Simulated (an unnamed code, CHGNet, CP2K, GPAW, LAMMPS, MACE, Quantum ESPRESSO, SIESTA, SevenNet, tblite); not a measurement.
# GPAW runs on free surface of ionic liquid triethylsulfonium Cl- with Li salt at 450 K (71 atoms)

Wanted: GPAW inputs and outputs for free surface of ionic liquid triethylsulfonium Cl- with Li salt at 450 K (71 atoms), checked against a plane-wave reference.

Program: GPAW 26.7.0. Level of theory: the method is named at each step. Results are calculated unless marked as measured.

## (1) Set-up

The cell holds 71 atoms: 18 C, 3 S, 45 H, 4 Cl and 1 Li. Cell: a = 8.913 Å, b = 8.913 Å, c = 21.571 Å, α = 90.0°, β = 90.0°, γ = 90.0°. 3 triethylsulfonium, 4 Cl-, 1 Li+ placed at random, at 1.11 g/cm³, as a film with 12 Å of vacuum; overlaps pushed apart, then 10 ps at 490 K with Joung-Cheatham ions (J. Phys. Chem. B 112, 9020 (2008)); MMFF94 bonds, angles, torsions, charges and radii (Halgren, J. Comput. Chem. 17, 490 (1996)) in harmonic and 12-6 forms; charges of ions scaled by 0.8. Snapshot after 30 ps at 450 K and fixed volume. Vacuum lies along c.

The yardstick, on the same geometry:

- method: Kohn-Sham DFT, PBE, PAW, plane waves (unnamed code); cutoff 420 eV, Γ point, fermi-dirac smearing of 0.05 eV; PAW set soft_2
- r.m.s. force component: 1.025 eV/Å
- longest force: 4.289 eV/Å
- gap (highest filled to lowest empty level): 0.8237 eV
- SCF cycles: 8
- time: 4.2 s on 8 threads of Arm Neoverse V2, shared host
- CPU time: 29 s

## (2) PBE, LCAO dzp, h 0.2 Å

Method: Kohn-Sham DFT, PBE, PAW, atomic orbitals (dzp).

File run.py:

```python
import numpy as np
from ase.io import read
from gpaw import GPAW, FermiDirac

atoms = read("structure.xyz")
atoms.calc = GPAW(
    mode="lcao",
    basis="dzp",
    h=0.2,
    xc="PBE",
    kpts={"size": (1, 1, 1), "gamma": True},
    occupations=FermiDirac(0.05),
    maxiter=200,
    symmetry={"point_group": False},
    txt="gpaw.txt",
)
energy = atoms.get_potential_energy(force_consistent=True)
forces = atoms.get_forces()
print(f"energy {energy:.6f} eV")
print("forces (eV/A)")
for i, (a, f) in enumerate(zip(atoms, forces)):
    print(f"{i:4d} {a.symbol:2s} {f[0]:10.5f} {f[1]:10.5f} {f[2]:10.5f}")
print(f"Fermi level {atoms.calc.get_fermi_level():.4f} eV")
for k in range(len(atoms.calc.get_ibz_k_points())):
    for s in range(atoms.calc.get_number_of_spins()):
        e = atoms.calc.get_eigenvalues(kpt=k, spin=s)
        n = np.searchsorted(e, atoms.calc.get_fermi_level())
        print(f"k {k} spin {s} levels about the Fermi level:", np.round(e[max(n - 6, 0):n], 4).tolist(), "|", np.round(e[n:n + 6], 4).tolist())
```

File structure.xyz:

```xyz
71
Lattice="8.91343 0.00000 0.00000 0.00000 8.91343 0.00000 0.00000 0.00000 21.57117" Properties=species:S:1:pos:R:3 pbc="T T T"
C 8.74434 6.80184 1.87669
C 0.53882 7.44049 3.07907
S 1.66628 6.20250 3.81292
C 3.02834 6.08966 2.63729
C 3.80015 7.30384 2.16273
C 2.49995 7.29832 4.93635
C 2.26027 6.95916 6.34732
H 0.37499 6.51420 0.96811
H 8.06318 7.47204 1.41615
H 8.11247 6.06488 2.28050
H 1.19378 8.26631 2.73177
H 8.77064 7.93866 3.69493
H 3.68267 5.35118 2.97596
H 2.60914 5.67580 1.71383
H 3.81317 7.44485 1.09668
H 3.44665 8.30063 2.59242
H 4.86379 7.07602 2.39418
H 2.22301 8.33103 4.76507
H 3.50039 7.23182 4.81620
H 2.68303 7.72429 6.98733
H 1.20233 6.75371 6.54556
H 2.77921 6.13101 6.61803
C 0.98066 2.59167 4.74005
C 8.57802 2.58195 5.38179
S 8.48755 1.76851 6.98518
C 6.83821 2.24012 7.43213
C 5.92155 1.28041 6.61070
C 0.47981 3.11061 7.78482
C 0.42223 2.73696 9.23872
H 1.39798 1.52304 4.67339
H 1.77921 2.99607 5.40487
H 1.02094 3.01532 3.70808
H 7.78766 2.13414 4.73315
H 8.46535 3.63347 5.47606
H 6.71573 2.00258 8.47014
H 6.58328 3.28727 7.31910
H 5.75540 1.75808 5.66114
H 6.26222 0.32276 6.43295
H 4.92841 1.25350 6.98453
H 0.04207 4.04991 7.46298
H 1.52518 3.06257 7.55120
H 8.34582 2.39067 9.50555
H 1.19725 2.01845 9.40201
H 0.79374 3.40796 10.00083
C 6.76164 5.73446 19.81981
C 7.38406 4.40716 20.13712
S 8.76894 4.16988 18.83206
C 0.39353 2.48872 19.37911
C 8.45492 1.45743 18.51669
C 1.07639 4.98947 19.80298
C 2.36598 5.04607 19.11939
H 6.26489 6.11426 20.74478
H 5.91237 5.55512 19.09351
H 7.49263 6.40359 19.29498
H 7.89257 4.57455 21.05346
H 6.59451 3.57491 20.20140
[... 11 atom lines left out ...]
Cl 6.82813 6.53417 8.68585
Cl 5.99321 4.05320 2.77621
Cl 2.54184 2.37177 0.90966
Li 5.02192 2.17488 1.58850
```

The run is started by

```sh
$ OMP_NUM_THREADS=1 python run.py > output.txt
```

What it wrote:

```text
energy -336.572347 eV
forces (eV/A)
   0 C     0.94086    0.77774    0.46223
   1 C     2.02984   -0.66815   -3.78406
   2 S    -0.02814    0.49806   -0.17597
   3 C    -1.72788    1.40520   -2.45179
   4 C     0.29409    1.12155    1.77004
   5 C    -2.64499    0.49642    1.17639
   6 C    -2.26234    1.70525    0.17009
   7 H     1.02077   -0.61289    0.22325
   8 H    -1.47915    1.93115   -0.37170
   9 H    -1.32029   -2.26886    0.35896
  10 H     0.46484    0.11540   -0.12146
  11 H    -1.69713    0.38670    2.26847
  12 H     1.65463   -2.22676    1.40821
  13 H    -0.70228   -0.84738   -0.18988
  14 H    -0.36284    0.11226   -1.29502
  15 H     0.54338   -0.65757   -0.25051
  16 H     0.11009    0.52511    0.29421
  17 H    -0.48948    0.88219   -0.65686
  18 H     4.25987   -0.36834   -1.19272
  19 H    -0.00955    0.92852    0.68520
  20 H    -0.70654    0.30524    0.58511
  21 H     2.10106   -3.59882    1.00361
  22 C     3.09502   -2.81629   -0.31309
  23 C    -1.10931   -0.91349   -1.36758
[...]
63 H    -0.20766   -0.48036   -0.19676
  64 H    -0.59429   -0.69552   -0.00053
  65 H     0.29442    0.10334   -0.03889
  66 Cl    0.20673    0.19509    0.05606
  67 Cl    0.22292   -0.12527   -0.54012
  68 Cl   -0.08384   -0.26768   -0.07166
  69 Cl    0.08629    0.29839    0.12308
  70 Li   -0.24168    0.07860   -0.33925
Fermi level -0.4747 eV
k 0 spin 0 levels about the Fermi level: [-2.107, -1.9695, -1.7813, -0.817, -0.7131, -0.6721] | [-0.298, 0.039, 0.1554, 0.3634, 0.5621, 0.9105]
```

gpaw.txt:

```text
Input parameters:
  mode=LCAO(),
  basis={'default': 'dzp'},
  h=0.2,
  kpts=MonkhorstPack(size=(1, 1, 1), gamma=True),
  maxiter=200,
  occupations=Occupations(name='fermi-dirac', width=0.05, fixmagmom=False),
  symmetry=Symmetry(point_group=False),
  xc=XC(name='PBE')
Unit cell  # Å
| periodic |        x |        y |         z |   lengths |    angles |
|----------|----------|----------|-----------|-----------|-----------|
|      yes | 8.913430 | 0.000000 |  0.000000 |  8.913430 | 90.000000 |
|      yes | 0.000000 | 8.913430 |  0.000000 |  8.913430 | 90.000000 |
|      yes | 0.000000 | 0.000000 | 21.571170 | 21.571170 | 90.000000 |
Number of symmetries: 1
Symmetry operations  # r_c * U_cc + t_c -> r_c
|   | kind |            matrix            |
|---|------|------------------------------|
| 0 |  E   |  1, 0, 0,  0, 1, 0,  0, 0, 1 |
BZ-sampling:
  Number of BZ points: 1
  Number of IBZ points: 1
  Monkhorst-Pack size: [1, 1, 1]
  Monkhorst-Pack shift: [0, 0, 0]
[... lines left out ...]
  Fermi-Dirac:
[... lines left out ...]
    Stencil: 6*3+1=19 point O(h^6) finite-difference Laplacian
xc functional:
  name: PBE with 2 nearest neighbor stencil
interpolation: tri-quintic # 5. degree polynomial
convergence criteria:
- Maximum [total energy] change in last 3 cyles: 0.0005 eV / valence electron
- Maximum integral of absolute [dens]ity change: 0.0001 electrons / valence electron
- Maximum integral of absolute [eigenst]ate change: 4e-08 eV^2 / valence electron
maximum number of iterations: 200
SCF iterations
|iter     |      energy | eigst |  dens |
|---------|-------------|-------|-------|
|iter:   1| -358.821621 |      c|       |
|iter:   2| -354.407850 |      c| -0.70 |
|iter:   3| -336.822085 |      c| -0.74 |
|iter:   4| -338.106454 |      c| -1.33 |
[...]
|iter:   9| -336.661099 |      c| -2.56 |
|iter:  10| -336.640335c|      c| -2.73 |
|iter:  11| -336.621354c|      c| -2.81 |
|iter:  12| -336.543920 |      c| -2.87 |
|iter:  13| -336.622468c|      c| -2.40 |
[...]
|iter:  19| -336.575824c|      c| -2.89 |
|iter:  20| -336.559299c|      c| -3.07 |
|iter:  21| -336.558332c|      c| -4.32c|
Converged in 21 steps
Energy contributions relative to reference atoms: (reference = -102054.808475)
Energy contributions:
  Kinetic:         316.393900
  Coulomb:        -335.884587
  Zero:              2.146113
  External:          0.000000
  Xc:             -319.199743
  Entropy:          -0.028031
  Spinorbit:         0.000000
  ----------------------------
  Free energy:    -336.572347
  Extrapolated:   -336.558332
dipole moment: (37.081163, -19.525254, -40.743271)  # |e|*Ang
Fermi level: -0.475
Eigenvalues  # (at kpt = [0.000, 0.000, 0.000])
| band index |      eig [eV] | occ [0-2] |
|------------|---------------|-----------|
|          0 |       -21.365 |     2.000 |
|        ... |               |           |
|         74 |        -2.295 |     2.000 |
|         75 |        -2.184 |     2.000 |
[...]
|         89 |         1.990 |     0.000 |
|        ... |               |           |
|        102 |         3.892 |     0.000 |
Gap: 0.374 eV
Transition (v -> c):
  (s=0, k=0, n=81, [0.00, 0.00, 0.00]) -> (s=0, k=0, n=82, [0.00, 0.00, 0.00])
No difference between direct/indirect transitions
```

Banners, paths, timers and routine set-up lines are dropped from the logs unmarked, and long logs keep their key lines alone; longer cuts are marked.

Numbers from this run, and their distance from the reference:

| Item | Value |
| --- | --- |
| r.m.s. force component | 1.157 eV/Å |
| r.m.s. difference of force components | 307.7 meV/Å |
| longest difference of force vectors | 824.6 meV/Å |
| force difference over r.m.s. force | 30.02 % |
| slope of forces against the reference's | 1.092 |
| correlation of force components | 0.9674 |
| gap (highest filled to lowest empty level) | 0.3741 eV |
| gap difference | -0.4496 eV |

This run lies far from the reference in forces at the same functional. Basis and potentials both differ; the latter hold 164 valence electrons against the reference's 166.

Length of the force difference by element (eV/Å):

```
element  atoms   mean   most
      C     18   0.44   0.65
     Cl      4   0.13   0.25
      H     45   0.58   0.82
     Li      1  0.067  0.067
      S      3   0.39   0.47
```

Levels nearest the highest filled one (eV from it): -1.43, -1.30, -1.11, -0.14, -0.04, 0.00, 0.37, 0.71, 0.83, 1.04, 1.23, 1.58.

Local excerpt of 9 atoms (numbers count through the whole input) about H19, which bears the longest force; x, y, z are measured from there.

```csv
atom,x,y,z,distance (Å),bonds,Fx,Fy,Fz (eV/Å)
H19,0.00,0.00,0.00,0.00,1,4.26,-0.37,-1.19
C6,-1.00,0.07,0.12,1.01,4,-2.64,0.50,1.18
H18,-1.28,1.10,-0.05,1.69,1,-0.49,0.88,-0.66
C7,-1.24,-0.27,1.53,1.99,4,-2.26,1.71,0.17
H22,-0.72,-1.10,1.80,2.23,1,2.10,-3.60,1.00
S3,-1.83,-1.03,-1.00,2.33,3,-0.03,0.50,-0.18
H20,-0.82,0.49,2.17,2.37,1,-0.01,0.93,0.69
H16,-0.05,1.07,-2.22,2.47,1,0.54,-0.66,-0.25
C4,-0.47,-1.14,-2.18,2.50,4,-1.73,1.41,-2.45
```

Atoms are counted from 1 here, from 0 in the log.

Forces lie 30 % from the reference's.

## (3) LDA, LCAO dzp, h 0.2 Å

Method: Kohn-Sham DFT, LDA, PAW, atomic orbitals (dzp).

Changes to run.py since step 2:

```diff
@@ -9,3 +9,3 @@
     h=0.2,
-    xc="PBE",
+    xc="LDA",
     kpts={"size": (1, 1, 1), "gamma": True},
```

structure.xyz is that of step 2.

What it wrote:

```text
energy -356.325918 eV
forces (eV/A)
   0 C     1.37261    0.94101    0.93328
   1 C     2.09575   -1.26992   -3.89514
   2 S     0.20953    0.92503   -0.32917
   3 C    -1.88844    1.98854   -2.19395
   4 C    -0.07550    0.65960    2.00388
   5 C    -3.02662    0.03226    1.27934
   6 C    -2.19554    1.85112   -0.42634
   7 H     1.04892   -0.62866    0.10665
   8 H    -1.58045    1.98373   -0.44795
   9 H    -1.42887   -2.34134    0.42896
  10 H     0.59325    0.20087   -0.15359
  11 H    -1.74511    0.45933    2.30294
  12 H     1.80898   -2.37625    1.42637
  13 H    -0.74470   -0.89777   -0.30110
  14 H    -0.30579    0.17432   -1.39490
  15 H     0.46267   -0.54417   -0.20617
  16 H     0.22142    0.47515    0.28227
  17 H    -0.54938    1.01778   -0.70510
  18 H     4.37054   -0.38648   -1.23972
  19 H     0.02315    0.93988    0.69881
  20 H    -0.77701    0.27660    0.57159
  21 H     2.12881   -3.62364    1.00612
  22 C     2.50303   -2.74123    0.01568
  23 C    -0.68282   -1.18138   -1.07394
[...]
63 H    -0.16913   -0.47611   -0.14564
  64 H    -0.57728   -0.67000    0.00531
  65 H     0.26127    0.00409   -0.04093
  66 Cl    0.11080    0.14583    0.16705
  67 Cl    0.25866   -0.15639   -0.59618
  68 Cl   -0.14202   -0.23466   -0.11022
  69 Cl    0.10781    0.34808    0.11033
  70 Li   -0.23988    0.07717   -0.34891
Fermi level -0.6584 eV
k 0 spin 0 levels about the Fermi level: [-2.3305, -2.1893, -1.9954, -1.0054, -0.8951, -0.852] | [-0.4846, -0.1513, -0.0353, 0.1633, 0.3635, 0.7214]
```

gpaw.txt:

```text
Input parameters:
  mode=LCAO(),
  basis={'default': 'dzp'},
  h=0.2,
  kpts=MonkhorstPack(size=(1, 1, 1), gamma=True),
  maxiter=200,
  occupations=Occupations(name='fermi-dirac', width=0.05, fixmagmom=False),
  symmetry=Symmetry(point_group=False),
  xc=XC(name='LDA')
Unit cell  # Å
| periodic |        x |        y |         z |   lengths |    angles |
[... lines left out ...]
  Fermi-Dirac:
[... lines left out ...]
convergence criteria:
- Maximum [total energy] change in last 3 cyles: 0.0005 eV / valence electron
[... lines left out ...]
Converged in 18 steps
[... lines left out ...]
  Free energy:    -356.325918
  Extrapolated:   -356.311296
dipole moment: (37.073738, -19.474860, -40.713173)  # |e|*Ang
Fermi level: -0.658
Eigenvalues  # (at kpt = [0.000, 0.000, 0.000])
| band index |      eig [eV] | occ [0-2] |
|------------|---------------|-----------|
|          0 |       -21.366 |     2.000 |
|        ... |               |           |
|         74 |        -2.517 |     2.000 |
|         75 |        -2.407 |     2.000 |
[...]
|         89 |         1.697 |     0.000 |
|        ... |               |           |
|        102 |         3.628 |     0.000 |
Gap: 0.367 eV
Transition (v -> c):
  (s=0, k=0, n=81, [0.00, 0.00, 0.00]) -> (s=0, k=0, n=82, [0.00, 0.00, 0.00])
No difference between direct/indirect transitions
```

Numbers from this run, and their distance from the reference:

* r.m.s. force component: 1.199 eV/Å
* r.m.s. difference of force components: 442.2 meV/Å
* longest difference of force vectors: 1240 meV/Å
* force difference over r.m.s. force: 43.13 %
* slope of forces against the reference's: 1.091
* correlation of force components: 0.9327
* gap (highest filled to lowest empty level): 0.3674 eV
* gap difference: -0.4563 eV

Against the first run (30 %), the force difference from the reference is 43 %; the model has changed, so this is no error of the program alone.

## (4) PBE, LCAO dzp, h 0.28 Å

Method: Kohn-Sham DFT, PBE, PAW, atomic orbitals (dzp).

Changes to run.py since step 3:

```diff
@@ -8,4 +8,4 @@
     basis="dzp",
-    h=0.2,
-    xc="LDA",
+    h=0.28,
+    xc="PBE",
     kpts={"size": (1, 1, 1), "gamma": True},
```

structure.xyz is that of step 3.

What it wrote:

```text
energy -322.435938 eV
forces (eV/A)
   0 C     0.63916    0.55563    0.82021
   1 C     2.00912   -0.40863   -3.69046
   2 S    -0.03861    0.59822   -0.18076
   3 C    -1.70029    1.48329   -2.90666
   4 C     0.61171    0.98939    2.10128
   5 C    -2.58537    0.41759    0.86805
[...]
68 Cl   -0.09549   -0.33420   -0.24351
  69 Cl    0.24318    0.26003    0.34388
  70 Li   -0.24158    0.07942   -0.33768
Fermi level -0.4703 eV
k 0 spin 0 levels about the Fermi level: [-2.1098, -1.9722, -1.7832, -0.8151, -0.7116, -0.6705] | [-0.2907, 0.044, 0.1674, 0.3735, 0.578, 0.9235]
```

gpaw.txt:

```text
Input parameters:
  mode=LCAO(),
  basis={'default': 'dzp'},
  h=0.28,
  kpts=MonkhorstPack(size=(1, 1, 1), gamma=True),
  maxiter=200,
  occupations=Occupations(name='fermi-dirac', width=0.05, fixmagmom=False),
[... lines left out ...]
  Fermi-Dirac:
[... lines left out ...]
convergence criteria:
- Maximum [total energy] change in last 3 cyles: 0.0005 eV / valence electron
[... lines left out ...]
Converged in 20 steps
[... lines left out ...]
  Free energy:    -322.435938
[... lines left out ...]
Fermi level: -0.470
[... lines left out ...]
|        ... |               |           |
|        102 |         3.900 |     0.000 |
Gap: 0.380 eV
Transition (v -> c):
  (s=0, k=0, n=81, [0.00, 0.00, 0.00]) -> (s=0, k=0, n=82, [0.00, 0.00, 0.00])
No difference between direct/indirect transitions
```

Numbers from this run, and their distance from the reference:

| Quantity | Value |
| --- | --- |
| r.m.s. force component | 1.52 eV/Å |
| r.m.s. difference of force components | 1005 meV/Å |
| longest difference of force vectors | 3066 meV/Å |
| force difference over r.m.s. force | 98.02 % |
| slope of forces against the reference's | 1.119 |
| correlation of force components | 0.7546 |
| gap (highest filled to lowest empty level) | 0.3798 eV |
| gap difference | -0.4439 eV |
| energy less the same-level run's | 199.1 meV/atom |
| r.m.s. force difference from the same-level run | 958.8 meV/Å |

This is a coarse setting, run to see what it loses.

Against the first run (30 %), the force difference from the reference is 98 %: the grid matters here.

The difference per atom is largest on H (2.1 eV/Å on average, against 0.51 on C). The forces add up to 18 eV/Å instead of zero, usually a sign of too coarse a grid.

## (5) Side by side

Differences are against the plane-wave reference, forces as r.m.s. over components; share is that over the reference's r.m.s. force, slope the least-squares factor from reference forces to these. Total energies of different programs have different zeros and aren't compared.

| run | Δ force, r.m.s. (meV/Å) | share (%) | slope | Δ gap (eV) | cores | CPU time | memory (GiB) |
| --- | --- | --- | --- | --- | --- | --- | --- |
| reference | - | - | - | - | 8 | 29 s | 1.4 |
| GPAW PBE, LCAO dzp, h 0.2 Å | 308 | 30.0 | 1.092 | -0.450 | 1 | - | - |
| GPAW LDA, LCAO dzp, h 0.2 Å | 442 | 43.1 | 1.091 | -0.456 | 1 | - | - |
| GPAW PBE, LCAO dzp, h 0.28 Å (coarse) | 1005 | 98.0 | 1.119 | -0.444 | 1 | - | - |

Rows marked coarse were listed beforehand as settings not expected to be converged; some can still land near the reference.

CPU time is summed over cores on a shared host, where runs went side by side, so it is rough. Memory under MPI is the largest rank's times the ranks.

Within one program, basis, potentials and functional, energies share a zero. Each run against its twin at the usual cutoff or grid and solver:

```
                         run               twin  Δ energy (meV/atom)  Δ force, r.m.s. (meV/Å)
GPAW PBE, LCAO dzp, h 0.28 Å  LCAO dzp, h 0.2 Å                  199                      959
```

## (6) Summary of results

| Property | Result |
| --- | --- |
| nearest in forces | GPAW PBE, LCAO dzp, h 0.2 Å, 30 % |

**Reading.** The PBE run in local orbitals, coarse settings apart, differs by 30 % (GPAW PBE, LCAO dzp, h 0.2 Å); basis, grid and potentials can all enter. Rows with another functional or a dispersion term differ by 43 % (GPAW LDA, LCAO dzp, h 0.2 Å), which mixes the change of model with differences of basis and potentials. Runs with settings chosen to be coarse differ by 98 % (GPAW PBE, LCAO dzp, h 0.28 Å), their programs' other errors included. At the same functional, gaps differ from the reference's 0.824 eV by between -0.45 and -0.44 eV. With short bonds to hydrogen, sets of potentials differ among themselves by several per cent in forces even at converged cutoffs, so the reference isn't exact here either. The potentials hold different valence shells: 166 electrons in the reference, 164 in GPAW; this bears on differences. The network of contacts between molecules at the start is that of the classical potential that made the cell, and needn't be the one that DFT or experiment would give. The reference's PBE has no dispersion term, which matters for the binding between molecules or layers. The electronic-structure runs sample only Γ, in a cell whose shortest periodic width is 9 Å.

[Also dropped from logs without a mark: logging warnings of Python, and SIESTA's first energy breakdown and zero terms.]

[Logs are printed without paths, hosts, clocks, repeated set-up lines and the standing remarks that a program may print on its own settings, such as how far it seeks lower states.]

[Hosts, paths, dates, database ids (printed as entryN), source tags and the programs' standing remarks are cut or masked in the printed files.]

[The MMFF94 radii named for the starting cell were scaled by 0.96; in molecules described by MMFF94, hydrogen bound to N, O or S took a small fixed 12-6 site in their place.]

[This study's Quantum ESPRESSO runs used version 7.5.]
